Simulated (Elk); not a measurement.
# LaCo2P2: which magnetic order is lowest

Aim: find out whether LaCo2P2 carries moments, and which collinear order costs least.

Main program and level: Elk 11.2.3 (patched build); PBE; all-electron APW+lo, Dirac cores, scalar-relativistic bands.

**Measured values to reproduce.**

For LaCo2P2, tetragonal ThCr2Si2-type (polycrystalline, earlier study), “Co-existence of short- and long-range magnetic order in LaCo2P2” (2021, arxiv:2107.02560) quotes earlier work: moment (ordered moment per Co, perpendicular to [001]) 0.44 ± 0.03 μB [Literature value from an earlier neutron study; in-plane direction not resolved by powder …].

## Step 1: Starting point

The structure is tetragonal, space group I4/mmm (No. 139). The conventional cell has a = 3.800 Å, b = 3.800 Å, c = 11.014 Å, α = 90.00°, β = 90.00°, γ = 90.00°. Nearest to La lie 8 P at 3.15 Å and 8 Co at 3.35 Å. Nearest to Co lie 4 P at 2.20 Å and 4 Co at 2.69 Å and 4 La at 3.35 Å. Nearest to P lie 4 Co at 2.20 Å and 4 La at 3.15 Å. Farther neighbours are not listed.

The cell comes from a database of computed structures and need not be the stable phase.

## Step 2: Start 1: ferro ++

Parallel moments need no larger cell; this start tests for a ferromagnetic state only.

Moments are seeded by fields in the spheres (the last three columns under atoms), set against the wanted direction and reduced each loop.

Input file elk.in:

```
tasks
  0

xctype
  20

rgkmax
  7.0

nempty
  8

swidth
  0.003675

reducebf
  0.5

epsengy
  1e-05

maxscl
  100

lmaxi
  3

spinpol
  .true.

sppath
  './'

avec
  -3.59083740635 3.59083740635 10.40681631641
  3.59083740635 -3.59083740635 10.40681631641
  3.59083740635 3.59083740635 -10.40681631641

atoms
  3
  'La.in'
  1
  0.0000000000 0.0000000000 0.0000000000   0.000000 0.000000 0.000000
  'Co.in'
  2
  0.7500000000 0.2500000000 0.5000000000   0.000000 0.000000 -0.100000
  0.2500000000 0.7500000000 0.5000000000   0.000000 0.000000 -0.100000
  'P.in'
  2
  0.3503490900 0.3503490900 0.0000000000   0.000000 0.000000 0.000000
  0.6496509100 0.6496509100 0.0000000000   0.000000 0.000000 0.000000

ngridk
  14 14 14
```

Command:

```
> OMP_NUM_THREADS=4 elk
```

Numbers of over 12 decimals in the logs are rounded to 6 here.

The program printed:

```text
Warning(init1): few empty states an atom for a second variation :    8.000000000
 they are its basis, with spin, DFT+U, afieldc (12 by default), in Hartree-Fock and RDMFT; 30 and more for pressures
Warning(gndstate): core states of species 1 leak from the muffin-tin :   0.2175377427E-03
Warning(gndstate): core states of species 2 leak from the muffin-tin :   0.1820502883E-02
Warning(gndstate): core states of species 3 leak from the muffin-tin :   0.1256459070E-02

--- INFO.OUT ---
┌─────────────────────────┐
│ Elk code version 11.2.3 │
└─────────────────────────┘

All units are atomic (Hartree, Bohr, etc.)

┌─────────────────────────────────────────────────┐
│ Ground-state run starting from atomic densities │
└─────────────────────────────────────────────────┘

Lattice vectors :
  -3.590837406       3.590837406       10.40681632
   3.590837406      -3.590837406       10.40681632
   3.590837406       3.590837406      -10.40681632

Reciprocal lattice vectors :
  0.3121401082E-16  0.8748913688      0.3018783611
  0.8748913688      0.3121401082E-16  0.3018783611
  0.8748913688      0.8748913688     -0.9749425185E-17

Unit cell volume      :    536.7466738
Brillouin zone volume :   0.4621364706

Muffin-tin inner radius fraction :   0.1000000000E-01

Nuclei treated as point charges

Species : 1 (La)
 parameters loaded from : La.in
 name : lanthanum
 nuclear charge    :   -57.00000000
 electronic charge :    57.00000000
 atomic mass :    253209.2366
 muffin-tin radius :    2.800000000
 number of radial points in muffin-tin :   1393
 inner part over the whole radius :   0.9924947902E-02
 number on inner part of muffin-tin    :    996
 approximate nuclear radius :   0.9226798129E-04
 number of mesh points to nuclear radius :    505
 atomic positions (lattice), magnetic fields (Cartesian) :
  1 :   0.00000000  0.00000000  0.00000000    0.00000000  0.00000000  0.00000000

Species : 2 (Co)
 parameters loaded from : Co.in
 name : cobalt
 nuclear charge    :   -27.00000000
 electronic charge :    27.00000000
 atomic mass :    107428.6517
 muffin-tin radius :    2.141265669
 number of radial points in muffin-tin :    993
 inner part over the whole radius :   0.9864668152E-02
 number on inner part of muffin-tin    :    698
 approximate nuclear radius :   0.7243775530E-04
 number of mesh points to nuclear radius :    336
 atomic positions (lattice), magnetic fields (Cartesian) :
  1 :  -0.25000000  0.25000000  0.50000000    0.00000000  0.00000000 -0.10000000
  2 :   0.25000000 -0.25000000  0.50000000    0.00000000  0.00000000 -0.10000000

Species : 3 (P)
 parameters loaded from : P.in
 name : phosphorus
 nuclear charge    :   -15.00000000
 electronic charge :    15.00000000
 atomic mass :    56461.71230
 muffin-tin radius :    1.962826864
 number of radial points in muffin-tin :    793
 inner part over the whole radius :   0.9949098557E-02
 number on inner part of muffin-tin    :    552
 approximate nuclear radius :   0.6081821256E-04
 number of mesh points to nuclear radius :    250
 atomic positions (lattice), magnetic fields (Cartesian) :
  1 :   0.35034909  0.35034909  0.00000000    0.00000000  0.00000000  0.00000000
  2 :  -0.35034909 -0.35034909  0.00000000    0.00000000  0.00000000  0.00000000

Total number of atoms per unit cell :    5
Total muffin-tin volume :    237.5538752
 ratio of muffin-tin to unit cell volume :   0.4425809917

Spin treatment :
 spin-polarised
 global magnetic field (Cartesian) :    0.000000000       0.000000000       0.000000000
 collinear magnetisation in z-direction

Number of Bravais lattice symmetries :   16
Number of crystal symmetries         :   16
Crystal has inversion symmetry
Real symmetric eigensolver will be used

k-point grid :     14    14    14
k-point offset :    0.000000000       0.000000000       0.000000000
k-point set is reduced with full crystal symmetry group
Total number of k-points :      244

Muffin-tin radius times maximum |G+k| :    7.000000000
 using average radius
Maximum |G+k| for APW functions       :    3.179452361
Maximum (1/2)|G+k|²                   :    5.054458658
Maximum |G| for potential and density :    12.00000000
Constant for pseudocharge density :    8
 order of it for each species :   15  15  15
 order of it for pair densities of each species (exact exchange by exxq0 0: 15) :   15   9   7
Radial integration step length :    1

G-vector grid sizes :     45    45    45
Number of G-vectors :    15803

Maximum angular momentum used for
 APW functions            :    8
 outer part of muffin-tin :    6
 inner part of muffin-tin :    3

Total nuclear charge    :   -141.0000000
Total core charge       :    90.00000000
Total valence charge    :    51.00000000
Total excess charge     :    0.000000000
Total electronic charge :    141.0000000

Effective Wigner radius, rₛ :   0.9686209989

Number of empty states         :     40
Total number of valence states :    132
Total number of core states    :     90

Third-order local-orbitals added for an l without core states : T
Total number of local-orbitals :     67

Exchange-correlation functional :     20     0     0
 Perdew-Burke-Ernzerhof, Phys. Rev. Lett. 77, 3865 (1996)
 gradient requirement :    1
 generalised gradient approximation (GGA)

Smearing type :    3
 Fermi-Dirac
Smearing width :   0.3675000000E-02
Effective electronic temperature (K) :    1160.473216

Mixing type :    3
 Broyden mixing, J. Phys. A: Math. Gen. 17, L317 (1984)

Kohn-Sham potential initialised from atomic data

┌──────────────────────────────┐
│ Self-consistent loop started │
└──────────────────────────────┘

┌─────────────────┐
│ Loop number : 1 │
└─────────────────┘

Energies :
 Fermi                       :     0.235044
 sum of occupied eigenvalues :     -7234.1798165031
 electron kinetic            :      12611.596492115
 core electron kinetic       :      12267.480790528
 Coulomb                     :     -24211.348108025
 Coulomb potential           :     -19338.959973881
 nuclear-nuclear             :     -1380.6824719182
 electron-nuclear            :     -26354.140102609
 Hartree                     :      3523.4744665016
 Madelung                    :     -14541.868121085
 xc potential                :     -506.67166502143
 xc effective B-field        :    -0.71093313512663E-01
 external B-field            :      0.000000
 exchange                    :     -363.80871465880
 correlation                 :     -6.930936
 electron entropic           :    -0.28082279102418E-02
 total energy                :     -11970.494075212
 (external B-field energy excluded from total)

Density of states at Fermi energy :    61.73374487
 (states/Hartree/unit cell)

Estimated indirect band gap :   0.9121489998E-04
[...]
total moment                :    2.549608890

┌─────────────────┐
│ Loop number : 2 │
└─────────────────┘

Energies :
 Fermi                       :     0.237263
 sum of occupied eigenvalues :     -7233.9521776968
 electron kinetic            :      12614.022335204
 core electron kinetic       :      12268.227328057
 Coulomb                     :     -24210.922776142
 Coulomb potential           :     -19339.488120481
 nuclear-nuclear             :     -1380.6824719182
 electron-nuclear            :     -26352.755073390
 Hartree                     :      3522.5147691667
 Madelung                    :     -14541.178715901
 xc potential                :     -508.35125540548
 xc effective B-field        :    -0.72118256140920E-01
 external B-field            :      0.000000
 exchange                    :     -363.75370718445
 correlation                 :     -6.930750
 electron entropic           :    -0.28658910661747E-02
 total energy                :     -11967.587764101
 (external B-field energy excluded from total)

Density of states at Fermi energy :    63.06770155
 (states/Hartree/unit cell)

Estimated indirect band gap :   0.2754730844E-03
 from k-point 69 to k-point 43
Estimated direct band gap   :   0.1244717718E-02
 at k-point 202

Charges :
 core                        :    90.00000000
 valence                     :    51.00000000
 interstitial                :    8.978415087
 muffin-tins (core leakage)
  species : 1 (La)
   atom 1                    :    54.22580287     (  0.2263298978E-03)
  species : 2 (Co)
   atom 1                    :    26.13724131     (  0.1846294408E-02)
   atom 2                    :    26.13724131     (  0.1846294408E-02)
  species : 3 (P)
   atom 1                    :    12.76064971     (  0.1297675145E-02)
   atom 2                    :    12.76064971     (  0.1297675145E-02)
 total in muffin-tins        :    132.0215849
 total calculated charge     :    140.9933867
 total charge                :    141.0000000
 error                       :   0.6613317613E-02

Moments :
 interstitial                :  -0.5143128909E-03
 muffin-tins
  species : 1 (La)
   atom 1                    :   0.2230887472E-01
  species : 2 (Co)
   atom 1                    :    1.268617208
   atom 2                    :    1.268617208
  species : 3 (P)
   atom 1                    :   0.3909520555E-02
   atom 2                    :   0.3909520555E-02
 total in muffin-tins        :    2.567362331
 total moment                :    2.566848018

RMS change in Kohn-Sham potential (target) :    3.492757222     (  0.1000000000E-05)
Absolute change in total energy (target)   :    2.906311111     (  0.1000000000E-04)

[... loops 3 to 18 left out ...]

┌──────────────────┐
│ Loop number : 19 │
└──────────────────┘

Energies :
 Fermi                       :     0.379864
 sum of occupied eigenvalues :     -7216.5641467615
 electron kinetic            :      12608.847274077
 core electron kinetic       :      12266.932577935
 Coulomb                     :     -24207.635256727
 Coulomb potential           :     -19343.467148870
 nuclear-nuclear             :     -1380.6824719182
 electron-nuclear            :     -26342.119109919
 Hartree                     :      3515.1663251109
 Madelung                    :     -14535.901682292
 xc potential                :     -481.92903712874
 xc effective B-field        :    -0.15234917581833E-01
 external B-field            :      0.000000
 exchange                    :     -363.24258315187
 correlation                 :     -6.934427
 electron entropic           :    -0.42034184340723E-02
 total energy                :     -11968.969196099
 (external B-field energy excluded from total)

Density of states at Fermi energy :    91.27786446
 (states/Hartree/unit cell)

Estimated indirect band gap :   0.1862929594E-03
 from k-point 164 to k-point 53
Estimated direct band gap   :   0.1243876517E-02
 at k-point 215

Charges :
 core                        :    90.00000000
 valence                     :    51.00000000
 interstitial                :    9.295729350
 muffin-tins (core leakage)
  species : 1 (La)
   atom 1                    :    54.59243034     (  0.2175377288E-03)
  species : 2 (Co)
   atom 1                    :    25.81959803     (  0.1820502830E-02)
   atom 2                    :    25.81959803     (  0.1820502830E-02)
  species : 3 (P)
   atom 1                    :    12.73632213     (  0.1256459331E-02)
   atom 2                    :    12.73632213     (  0.1256459331E-02)
 total in muffin-tins        :    131.7042706
 total calculated charge     :    140.9935596
 total charge                :    141.0000000
 error                       :   0.6440406244E-02

Moments :
 interstitial                :   0.1063135097E-01
 muffin-tins
  species : 1 (La)
   atom 1                    :   0.1617101999E-01
  species : 2 (Co)
   atom 1                    :   0.4931421543
   atom 2                    :   0.4931421543
  species : 3 (P)
   atom 1                    :   0.8604008736E-02
   atom 2                    :   0.8604008736E-02
 total in muffin-tins        :    1.019663346
 total moment                :    1.030294697

RMS change in Kohn-Sham potential (target) :   0.5327906971E-06 (  0.1000000000E-05)
Absolute change in total energy (target)   :   0.3980878319E-05 (  0.1000000000E-04)

Convergence targets achieved

┌──────────────────┐
│ Loop number : 20 │
└──────────────────┘

Energies :
 Fermi                       :     0.379864
 sum of occupied eigenvalues :     -7216.5641405957
 electron kinetic            :      12608.847272985
 core electron kinetic       :      12266.932581811
 Coulomb                     :     -24207.635250524
 Coulomb potential           :     -19343.467151482
 nuclear-nuclear             :     -1380.6824719182
 electron-nuclear            :     -26342.119094133
 Hartree                     :      3515.1663155269
 Madelung                    :     -14535.901674784
 xc potential                :     -481.92902668082
 xc effective B-field        :    -0.15235090184758E-01
 external B-field            :      0.000000
 exchange                    :     -363.24258276457
 correlation                 :     -6.934427
 electron entropic           :    -0.42033914429774E-02
 total energy                :     -11968.969190547
 (external B-field energy excluded from total)

Density of states at Fermi energy :    91.27740043
 (states/Hartree/unit cell)

Estimated indirect band gap :   0.1858072073E-03
 from k-point 164 to k-point 53
Estimated direct band gap   :   0.1244472280E-02
 at k-point 215

Charges :
 core                        :    90.00000000
 valence                     :    51.00000000
 interstitial                :    9.295728942
 muffin-tins (core leakage)
  species : 1 (La)
   atom 1                    :    54.59243064     (  0.2175377427E-03)
  species : 2 (Co)
   atom 1                    :    25.81959788     (  0.1820502883E-02)
   atom 2                    :    25.81959788     (  0.1820502883E-02)
  species : 3 (P)
   atom 1                    :    12.73632233     (  0.1256459070E-02)
   atom 2                    :    12.73632233     (  0.1256459070E-02)
 total in muffin-tins        :    131.7042711
 total calculated charge     :    140.9935596
 total charge                :    141.0000000
 error                       :   0.6440406243E-02

Moments :
 interstitial                :   0.1064521058E-01
 muffin-tins
  species : 1 (La)
   atom 1                    :   0.1617912854E-01
  species : 2 (Co)
   atom 1                    :   0.4931428824
   atom 2                    :   0.4931428824
  species : 3 (P)
   atom 1                    :   0.8602626747E-02
   atom 2                    :   0.8602626747E-02
 total in muffin-tins        :    1.019670147
 total moment                :    1.030315357

┌──────────────────────────────┐
│ Self-consistent loop stopped │
└──────────────────────────────┘

Warning : core states of species 1 leak from the muffin-tin :   0.2175377427E-03

Warning : core states of species 2 leak from the muffin-tin :   0.1820502883E-02

Warning : core states of species 3 leak from the muffin-tin :   0.1256459070E-02

Wrote STATE.OUT
```

Wall time 20 min (4 threads of Arm Neoverse V1, shared host); peak memory 0.62 GiB.

Spin moment in the muffin-tin sphere by atom:

```
atom  spin moment in the muffin-tin sphere (μB)
 La1                                      0.016
 Co2                                      0.493
 Co3                                      0.493
  P4                                      0.009
  P5                                      0.009
```

This step gave:

```yaml
density_of_states_at_the_fermi_level: 3.354 states/eV/cell
moment_between_the_spheres: 0.01064 μB
magnetization: 1.030 μB
final_state: ferromagnetic
```

After 20 cycles the largest moment stands at 0.493 μB.

(Continued in part 2 of 2.)

[Logs and program files are shortened in this print: banners, set-up blocks, solver, clock and traceback lines can be left out without a mark of their own.]

[Logs are printed without paths, hosts, clocks, repeated set-up lines and the standing remarks that a program may print on its own settings, such as how far it seeks lower states.]

[Hosts, paths, dates, database ids (printed as entryN), source tags and the programs' standing remarks are cut or masked in the printed files.]

[Where a cell is said to come from a database of computed structures, the database is the Materials Project.]
